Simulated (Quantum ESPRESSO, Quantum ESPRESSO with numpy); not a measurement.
**YN: deformation potentials from strained cells**

What does a small strain do to the gap and valleys of YN?

Main program and level: Quantum ESPRESSO 7.5; DFT PBE, scalar-relativistic, plane waves, PseudoDojo norm-conserving pseudopotentials.

Report form: the programs' logs are mostly left out.

### 1. Set-up

The structure is cubic, space group Fm-3m (No. 225). Conventional cell: a = 4.877 Å, b = 4.877 Å, c = 4.877 Å, α = 90.00°, β = 90.00°, γ = 90.00°. Nearest to Y lie 6 N at 2.44 Å. N has 6 Y at 2.44 Å nearest. Farther neighbours and most contacts between anions are not listed.

### 2. Ground state

The self-consistent density of the unstrained cell, on which its band runs build.

scf.in reads:

```
 &control
    calculation='scf',
    prefix='x',
    outdir='./tmp',
    pseudo_dir='./pseudo',
    tprnfor=.true.,
    tstress=.true.,
 /
 &system
    ibrav=0,
    nat=2,
    ntyp=2,
    ecutwfc=84.0,
    occupations='smearing',
    smearing='gaussian',
    degauss=0.002,
 /
 &electrons
    conv_thr=1.0d-12,
    mixing_beta=0.7,
    electron_maxstep=100,
 /
ATOMIC_SPECIES
 Y      88.9058  Y.upf
 N      14.0070  N.upf
CELL_PARAMETERS angstrom
     0.000000000    2.438500000    2.438500000
     2.438500000    0.000000000    2.438500000
     2.438500000    2.438500000    0.000000000
ATOMIC_POSITIONS crystal
 Y      0.000000000   0.000000000   0.000000000
 N      0.500000000   0.500000000   0.500000000
K_POINTS automatic
 12 12 12 0 0 0
```

Launch:

```
> OMP_NUM_THREADS=1 mpirun -n 4 pw.x -nk 4 -in scf.in > scf.out
```

Wall time 6.3 s (4 MPI ranks of AMD EPYC 9R45 (Zen 5), shared host); peak memory 0.08 GiB; 24 s of CPU time.

This step gave:

- free energy: -1395.9051 eV
- energy per atom: -697.9526 eV
- volume per atom: 14.50 Å³
- pressure: 2.904 GPa
- gap on the ground-state mesh: 0.1813 eV

The run ends at a pressure of 2.90 GPa.

### 3. Curvature at the band edges

Central differences along 13 directions give the curvature at each extremum. Two step lengths are used, which the caption names.

bands.in reads:

```
 &control
  verbosity = 'high'
    calculation='bands',
    prefix='x',
    outdir='./tmp',
    pseudo_dir='./pseudo',
 /
 &system
  nbnd = 16
    ibrav=0,
    nat=2,
    ntyp=2,
    ecutwfc=84.0,
    occupations='smearing',
    smearing='gaussian',
    degauss=0.002,
 /
 &electrons
  diago_full_acc = .true.
  diago_thr_init = 1.0d-9
    conv_thr=1.0d-12,
    mixing_beta=0.7,
    electron_maxstep=100,
 /
ATOMIC_SPECIES
 Y      88.9058  Y.upf
 N      14.0070  N.upf
CELL_PARAMETERS angstrom
     0.000000000    2.438500000    2.438500000
     2.438500000    0.000000000    2.438500000
     2.438500000    2.438500000    0.000000000
ATOMIC_POSITIONS crystal
 Y      0.000000000   0.000000000   0.000000000
 N      0.500000000   0.500000000   0.500000000
K_POINTS crystal
 159
   0.000000000 -0.500000000 -0.500000000 1
   0.000000000 -0.484476027 -0.484476027 1
   0.015523973 -0.500000000 -0.484476027 1
   0.015523973 -0.484476027 -0.500000000 1
   0.010977107 -0.489022893 -0.478045787 1
  -0.010977107 -0.489022893 -0.500000000 1
   0.010977107 -0.478045787 -0.489022893 1
  -0.010977107 -0.500000000 -0.489022893 1
      [... 151 more points cut here ...]
```

Launch:

```
> OMP_NUM_THREADS=1 mpirun -n 4 pw.x -nk 4 -in bands.in > bands.out
```

It took 6.2 s on 4 MPI ranks; peak memory 0.08 GiB; 24 s of CPU time.

Numbers from this step:

```yaml
gap: 0.1813 eV
least_direct_gap_at_the_extrema: 0.5677 eV
```

Principal masses from central differences at 0.008 and 0.03 1/Å; none where several bands meet, where no mass tensor could be fitted or where the gap at the point is too small for a parabola; 0.04 and 0.08 1/Å away from Γ, extrapolated to zero step, since the plane-wave count jumps with k. Band extrema:

```csv
band,point,k1,k2,k3,valleys in the zone,degeneracy,E - E_VBM (eV),direct gap there (eV),m1 (m_e),m2 (m_e),m3 (m_e),DOS mass of one valley (m_e),conductivity mass (m_e),non-parabolicity (1/eV)
conduction,X,0,-0.5,-0.5,3,1,0.1813,0.5677,0.106,0.106,1.15,0.234,0.152,0.89
valence,Γ,0,0,0,1,3,0,3.158,-,-,-,-,-,-
valence,X,0,-0.5,-0.5,3,2,-0.3864,0.5677,-,-,-,-,-,-
```

The refined gap is 0.181 eV, within a few meV of the value on the ground-state mesh. The valence top is threefold here, which spin–orbit coupling would split.

### 4. Ground state of the strained cell: uniform, +1 %

Uniform scaling of the cell gives the volume potentials and the stiffness against it.

The cell differs from the one that the last finished run ended in (a 3.449 → 3.483 Å, b 3.449 → 3.483 Å, c 3.449 → 3.483 Å).

Changes to scf.in since step 2:

```diff
@@ -18,3 +18,3 @@
  &electrons
-    conv_thr=1.0d-12,
+    conv_thr=1.0d-10,
     mixing_beta=0.7,
@@ -26,5 +26,5 @@
 CELL_PARAMETERS angstrom
-     0.000000000    2.438500000    2.438500000
-     2.438500000    0.000000000    2.438500000
-     2.438500000    2.438500000    0.000000000
+     0.000000000    2.462885000    2.462885000
+     2.462885000    0.000000000    2.462885000
+     2.462885000    2.462885000    0.000000000
 ATOMIC_POSITIONS crystal
@@ -33,2 +33,2 @@
 K_POINTS automatic
- 12 12 12 0 0 0
+ 10 10 10 0 0 0
```

Launch:

```
> OMP_NUM_THREADS=1 mpirun -n 4 pw.x -nk 4 -in scf.in > scf.out
```

It took 4.3 s on 4 MPI ranks; peak memory 0.3 GiB.

The run ends at a pressure of -1.89 GPa.

### 5. Strained cell: uniform, +1 %

The levels at the band extrema in this cell.

bands.in reads:

```
 &control
  verbosity = 'high'
    calculation='bands',
    prefix='x',
    outdir='./tmp',
    pseudo_dir='./pseudo',
 /
 &system
  nbnd = 16
    ibrav=0,
    nat=2,
    ntyp=2,
    ecutwfc=84.0,
    occupations='smearing',
    smearing='gaussian',
    degauss=0.002,
 /
 &electrons
  diago_full_acc = .true.
  diago_thr_init = 1.0d-9
    conv_thr=1.0d-10,
    mixing_beta=0.7,
    electron_maxstep=100,
 /
ATOMIC_SPECIES
 Y      88.9058  Y.upf
 N      14.0070  N.upf
CELL_PARAMETERS angstrom
     0.000000000    2.462885000    2.462885000
     2.462885000    0.000000000    2.462885000
     2.462885000    2.462885000    0.000000000
ATOMIC_POSITIONS crystal
 Y      0.000000000   0.000000000   0.000000000
 N      0.500000000   0.500000000   0.500000000
K_POINTS crystal
 4
   0.000000000  0.500000000  0.500000000 1
   0.500000000  0.000000000  0.500000000 1
   0.500000000  0.500000000  0.000000000 1
   0.000000000  0.000000000  0.000000000 1
```

Launch:

```
> OMP_NUM_THREADS=1 mpirun -n 4 pw.x -nk 4 -in bands.in > bands.out
```

Elapsed: 1.3 s, on 4 MPI ranks; peak memory 0.3 GiB; 4.5 s of CPU time.

From the highest filled level of the list; bands 1 to 8 are filled. Levels at the listed points:

```csv
k1,k2,k3,band 6 (eV),band 7 (eV),band 8 (eV),band 9 (eV),band 10 (eV),band 11 (eV)
0,0.5,0.5,-1.547,-0.4093,-0.4093,0.2305,6.721,7.001
0.5,0,0.5,-1.547,-0.4093,-0.4093,0.2305,6.721,7.001
0.5,0.5,0,-1.547,-0.4093,-0.4093,0.2305,6.721,7.001
0,0,0,0,0,0,3.11,3.11,3.11
```

### 6. Ground state of the strained cell: uniform, -1 %

The same strain reversed: the difference of the two runs gives the linear term.

The cell differs from the one that the last finished run ended in (a 3.483 → 3.414 Å, b 3.483 → 3.414 Å, c 3.483 → 3.414 Å).

Changes to scf.in since step 4:

```diff
@@ -26,5 +26,5 @@
 CELL_PARAMETERS angstrom
-     0.000000000    2.462885000    2.462885000
-     2.462885000    0.000000000    2.462885000
-     2.462885000    2.462885000    0.000000000
+     0.000000000    2.414115000    2.414115000
+     2.414115000    0.000000000    2.414115000
+     2.414115000    2.414115000    0.000000000
 ATOMIC_POSITIONS crystal
```

Launch:

```
> OMP_NUM_THREADS=1 mpirun -n 4 pw.x -nk 4 -in scf.in > scf.out
```

Run time: 3.8 s. Hardware: 4 MPI ranks; peak memory 0.3 GiB; 15 s of CPU time.

The run ends at a pressure of 8.42 GPa.

### 7. Strained cell: uniform, -1 %

Changes to bands.in since step 5:

```diff
@@ -28,5 +28,5 @@
 CELL_PARAMETERS angstrom
-     0.000000000    2.462885000    2.462885000
-     2.462885000    0.000000000    2.462885000
-     2.462885000    2.462885000    0.000000000
+     0.000000000    2.414115000    2.414115000
+     2.414115000    0.000000000    2.414115000
+     2.414115000    2.414115000    0.000000000
 ATOMIC_POSITIONS crystal
```

Launch:

```
> OMP_NUM_THREADS=1 mpirun -n 4 pw.x -nk 4 -in bands.in > bands.out
```

Run time: 1.3 s. Hardware: 4 MPI ranks; peak memory 0.3 GiB.

From the highest filled level of the list; bands 1 to 8 are filled. Levels at the listed points:

```csv
k1,k2,k3,band 6 (eV),band 7 (eV),band 8 (eV),band 9 (eV),band 10 (eV),band 11 (eV)
0,0.5,0.5,-1.43,-0.3603,-0.3603,0.1245,7.109,7.622
0.5,0,0.5,-1.43,-0.3603,-0.3603,0.1245,7.109,7.622
0.5,0.5,0,-1.43,-0.3603,-0.3603,0.1245,7.109,7.622
0,0,0,0,0,0,3.202,3.202,3.202
```

### 8. Ground state of the strained cell: along z, +1 %

A stretch along z lowers the symmetry: it can split degenerate edges and shift valleys on the z axis against those on x and y.

The cell differs from the one that the last finished run ended in (a 3.414 → 3.466 Å, b 3.414 → 3.466 Å, c 3.414 → 3.449 Å, γ 60.0 → 59.7°).

Changes to scf.in since step 6:

```diff
@@ -26,5 +26,5 @@
 CELL_PARAMETERS angstrom
-     0.000000000    2.414115000    2.414115000
-     2.414115000    0.000000000    2.414115000
-     2.414115000    2.414115000    0.000000000
+     0.000000000    2.438500000    2.462885000
+     2.438500000    0.000000000    2.462885000
+     2.438500000    2.438500000    0.000000000
 ATOMIC_POSITIONS crystal
```

Launch:

```
> OMP_NUM_THREADS=1 mpirun -n 4 pw.x -nk 4 -in scf.in > scf.out
```

The job ended after 6.8 s (4 MPI ranks; peak memory 0.3 GiB).

The run ends at a pressure of 1.28 GPa.

### 9. Strained cell: along z, +1 %

Changes to bands.in since step 7:

```diff
@@ -28,5 +28,5 @@
 CELL_PARAMETERS angstrom
-     0.000000000    2.414115000    2.414115000
-     2.414115000    0.000000000    2.414115000
-     2.414115000    2.414115000    0.000000000
+     0.000000000    2.438500000    2.462885000
+     2.438500000    0.000000000    2.462885000
+     2.438500000    2.438500000    0.000000000
 ATOMIC_POSITIONS crystal
```

Launch:

```
> OMP_NUM_THREADS=1 mpirun -n 4 pw.x -nk 4 -in bands.in > bands.out
```

The job ended after 1.3 s (4 MPI ranks; peak memory 0.3 GiB).

From the highest filled level of the list; bands 1 to 8 are filled. Levels at the listed points:

```csv
k1,k2,k3,band 6 (eV),band 7 (eV),band 8 (eV),band 9 (eV),band 10 (eV),band 11 (eV)
0,0.5,0.5,-1.496,-0.4434,-0.3963,0.1741,6.81,7.219
0.5,0,0.5,-1.496,-0.4434,-0.3963,0.1741,6.81,7.219
0.5,0.5,0,-1.584,-0.3856,-0.3856,0.202,6.837,7.176
0,0,0,-0.0425,0,0,3.07,3.157,3.157
```

### 10. Ground state of the strained cell: along z, -1 %

The opposite sign, so that central differences cancel the even orders.

The cell differs from the one that the last finished run ended in (a 3.466 → 3.431 Å, b 3.466 → 3.431 Å, α 60.2 → 59.8°, β 60.2 → 59.8°, γ 59.7 → 60.3°).

Changes to scf.in since step 8:

```diff
@@ -26,4 +26,4 @@
 CELL_PARAMETERS angstrom
-     0.000000000    2.438500000    2.462885000
-     2.438500000    0.000000000    2.462885000
+     0.000000000    2.438500000    2.414115000
+     2.438500000    0.000000000    2.414115000
      2.438500000    2.438500000    0.000000000
```

Launch:

```
> OMP_NUM_THREADS=1 mpirun -n 4 pw.x -nk 4 -in scf.in > scf.out
```

The job ended after 6.2 s (4 MPI ranks; peak memory 0.3 GiB; 24 s of CPU time).

The run ends at a pressure of 4.72 GPa.

### 11. Strained cell: along z, -1 %

Changes to bands.in since step 9:

```diff
@@ -28,4 +28,4 @@
 CELL_PARAMETERS angstrom
-     0.000000000    2.438500000    2.462885000
-     2.438500000    0.000000000    2.462885000
+     0.000000000    2.438500000    2.414115000
+     2.438500000    0.000000000    2.414115000
      2.438500000    2.438500000    0.000000000
```

Launch:

```
> OMP_NUM_THREADS=1 mpirun -n 4 pw.x -nk 4 -in bands.in > bands.out
```

It took 1.3 s on 4 MPI ranks; peak memory 0.3 GiB; 4.6 s of CPU time.

From the highest filled level of the list; bands 1 to 8 are filled. Levels at the listed points:

```csv
k1,k2,k3,band 6 (eV),band 7 (eV),band 8 (eV),band 9 (eV),band 10 (eV),band 11 (eV)
0,0.5,0.5,-1.535,-0.4241,-0.3709,0.1406,6.925,7.393
0.5,0,0.5,-1.535,-0.4241,-0.3709,0.1406,6.925,7.393
0.5,0.5,0,-1.442,-0.4338,-0.4338,0.1105,6.945,7.393
0,0,0,-0.0474,-0.0474,0,3.111,3.111,3.2
```

### 12. Ground state of the strained cell: shear along [111], +1 %

A shear along [111] gives the trigonal potential and C44.

The cell differs from the one that the last finished run ended in (a 3.431 → 3.483 Å, b 3.431 → 3.483 Å, c 3.449 → 3.483 Å, α 59.8 → 58.7°, β 59.8 → 58.7°, γ 60.3 → 58.7°).

Changes to scf.in since step 10:

```diff
@@ -26,5 +26,5 @@
 CELL_PARAMETERS angstrom
-     0.000000000    2.438500000    2.414115000
-     2.438500000    0.000000000    2.414115000
-     2.438500000    2.438500000    0.000000000
+     0.048770000    2.462885000    2.462885000
+     2.462885000    0.048770000    2.462885000
+     2.462885000    2.462885000    0.048770000
 ATOMIC_POSITIONS crystal
```

Launch:

```
> OMP_NUM_THREADS=1 mpirun -n 4 pw.x -nk 4 -in scf.in > scf.out
```

It took 6.8 s on 4 MPI ranks; peak memory 0.3 GiB; 27 s of CPU time.

The run ends at a pressure of 2.93 GPa.

### 13. Strained cell: shear along [111], +1 %

Changes to bands.in since step 11:

```diff
@@ -28,5 +28,5 @@
 CELL_PARAMETERS angstrom
-     0.000000000    2.438500000    2.414115000
-     2.438500000    0.000000000    2.414115000
-     2.438500000    2.438500000    0.000000000
+     0.048770000    2.462885000    2.462885000
+     2.462885000    0.048770000    2.462885000
+     2.462885000    2.462885000    0.048770000
 ATOMIC_POSITIONS crystal
```

Launch:

```
> OMP_NUM_THREADS=1 mpirun -n 4 pw.x -nk 4 -in bands.in > bands.out
```

The job ended after 1.3 s (4 MPI ranks; peak memory 0.3 GiB; 4.6 s of CPU time).

From the highest filled level of the list; bands 1 to 8 are filled. Levels at the listed points:

```csv
k1,k2,k3,band 6 (eV),band 7 (eV),band 8 (eV),band 9 (eV),band 10 (eV),band 11 (eV)
0,0.5,0.5,-1.544,-0.4866,-0.3775,0.1274,6.849,7.235
0.5,0,0.5,-1.544,-0.4866,-0.3775,0.1274,6.849,7.235
0.5,0.5,0,-1.544,-0.4866,-0.3775,0.1274,6.849,7.235
0,0,0,-0.1326,0,0,2.827,3.222,3.222
```

### 14. Ground state of the strained cell: shear along [111], -1 %

The cell differs from the one that the last finished run ended in (a 3.483 → 3.414 Å, b 3.483 → 3.414 Å, c 3.483 → 3.414 Å, α 58.7 → 61.3°, β 58.7 → 61.3°, γ 58.7 → 61.3°).

Changes to scf.in since step 12:

```diff
@@ -26,5 +26,5 @@
 CELL_PARAMETERS angstrom
-     0.048770000    2.462885000    2.462885000
-     2.462885000    0.048770000    2.462885000
-     2.462885000    2.462885000    0.048770000
+    -0.048770000    2.414115000    2.414115000
+     2.414115000   -0.048770000    2.414115000
+     2.414115000    2.414115000   -0.048770000
 ATOMIC_POSITIONS crystal
```

Launch:

```
> OMP_NUM_THREADS=1 mpirun -n 4 pw.x -nk 4 -in scf.in > scf.out
```

Wall time 7.1 s (4 MPI ranks); peak memory 0.3 GiB; 28 s of CPU time.

The run ends at a pressure of 2.93 GPa.

### 15. Strained cell: shear along [111], -1 %

Changes to bands.in since step 13:

```diff
@@ -28,5 +28,5 @@
 CELL_PARAMETERS angstrom
-     0.048770000    2.462885000    2.462885000
-     2.462885000    0.048770000    2.462885000
-     2.462885000    2.462885000    0.048770000
+    -0.048770000    2.414115000    2.414115000
+     2.414115000   -0.048770000    2.414115000
+     2.414115000    2.414115000   -0.048770000
 ATOMIC_POSITIONS crystal
```

Launch:

```
> OMP_NUM_THREADS=1 mpirun -n 4 pw.x -nk 4 -in bands.in > bands.out
```

Elapsed: 1.3 s, on 4 MPI ranks; peak memory 0.3 GiB.

From the highest filled level of the list; bands 1 to 8 are filled. Levels at the listed points:

```csv
k1,k2,k3,band 6 (eV),band 7 (eV),band 8 (eV),band 9 (eV),band 10 (eV),band 11 (eV)
0,0.5,0.5,-1.582,-0.5272,-0.4143,0.0897,6.81,7.192
0.5,0,0.5,-1.582,-0.5272,-0.4143,0.0897,6.81,7.192
0.5,0.5,0,-1.582,-0.5272,-0.4143,0.0897,6.81,7.192
0,0,0,-0.1243,-0.1243,0,2.931,2.931,3.279
```

### 16. Deformation potentials

Levels of different cells share no zero. Differences between bands need none; single edges are taken against the potential at the nuclei and a deep semicore band.

This step: DFT PBE, scalar-relativistic, plane waves, PseudoDojo norm-conserving pseudopotentials (Quantum ESPRESSO with numpy post-processing).

This step gave:

- bulk modulus: 171.9 GPa
- conduction volume potential: 6.64 eV, from the deepest semicore band
- valence volume potential: 4.873 eV, from the deepest semicore band
- C11: 342.4 GPa
- C12: 86.4 GPa
- C44: 125.5 GPa
- shear deformation potential b: -1.498 eV (Bir-Pikus, valence band at Γ)
- shear deformation potential d: -2.472 eV (Bir-Pikus, valence band at Γ)
- Ξu of the X valleys: 2.899 eV, Herring-Vogt Xi_u of that conduction valley
- effective acoustic potentials: 6.92, 6.17 eV, electrons and holes, as the scattering model takes them: the volume part, with a shear part where a uniaxial potential or b and d were obtained; below cubic symmetry the r.m.s. over the strain directions that were run, each counted once
- volume deformation potential of the gap: 1.767 eV, dE_gap/dlnV
- pressure coefficient of the gap: -10.3 meV/GPa

Central differences at +-0.01; hydro per unit volume strain; trig: xy = yz = xz; mean over a degenerate set; potential at the nuclei: smooth potential under a Gaussian of 0.2 Å, mean over atoms; neither reference gives absolute potentials. Deformation, by row:

```csv
strain,band,point,kx (Å⁻¹),ky (Å⁻¹),kz (Å⁻¹),"dE/d(strain), from the electrostatic potential at the nuclei (eV)",the same from the deepest semicore band (eV),lowest branch less the mean (eV),highest branch less the mean (eV)
hydro,conduction,X,-1.288,0,0,5.732,6.64,-,-
hydro,valence,Γ,0,0,0,3.965,4.873,0,0
zz,conduction,X,-1.288,0,0,4.764,5.674,-,-
zz,conduction,X,0,0,-1.288,7.663,8.574,-,-
zz,valence,Γ,0,0,0,3.964,4.874,-2.997,1.498
trig,conduction,X,-1.288,0,0,-0.04,-0.036,-,-
trig,valence,Γ,0,0,0,0.004,0.008,-8.563,4.281
```

One per cent more volume, by uniform scaling, moves the gap of 0.18 eV by +18 meV.

### 17. Outcome

```json
{"bulk modulus": "171.9 GPa", "conduction volume potential": "6.64 eV, from the deepest semicore band", "valence volume potential": "4.873 eV, from the deepest semicore band", "C11": "342.4 GPa", "C12": "86.4 GPa", "C44": "125.5 GPa", "shear deformation potential b": "-1.498 eV (Bir-Pikus, valence band at Γ)", "shear deformation potential d": "-2.472 eV (Bir-Pikus, valence band at Γ)", "Ξu of the X valleys": "2.899 eV, Herring-Vogt Xi_u of that conduction valley", "effective acoustic potentials": "6.92, 6.17 eV, electrons and holes, as the scattering model takes them: the volume part, with a shear part where a uniaxial potential or b and d were obtained; below cubic symmetry the r.m.s. over the strain directions that were run, each counted once", "volume deformation potential of the gap": "1.767 eV, dE_gap/dlnV", "pressure coefficient of the gap": "-10.3 meV/GPa"}
```

The gap changes by 1.77 eV per unit of uniform volume strain, and by -10 meV per GPa of hydrostatic pressure. Uniform shrinking of the cell narrows the gap. A stretch along a cube axis splits the equivalent conduction valleys, which repopulates them and changes the conductivity mass. Differences between bands need no reference. Shifts of a single edge depend on the reference, and neither one used here is absolute. Spin–orbit coupling is left out, which can shift and split bands of the heavier elements.

[Launcher and loader lines and one remark on files are left out of these logs.]

[Logs are printed without paths, hosts, clocks, repeated set-up lines and the standing remarks that a program may print on its own settings, such as how far it seeks lower states.]

[Hosts, paths, dates, database ids (printed as entryN), source tags and the programs' standing remarks are cut or masked in the printed files.]
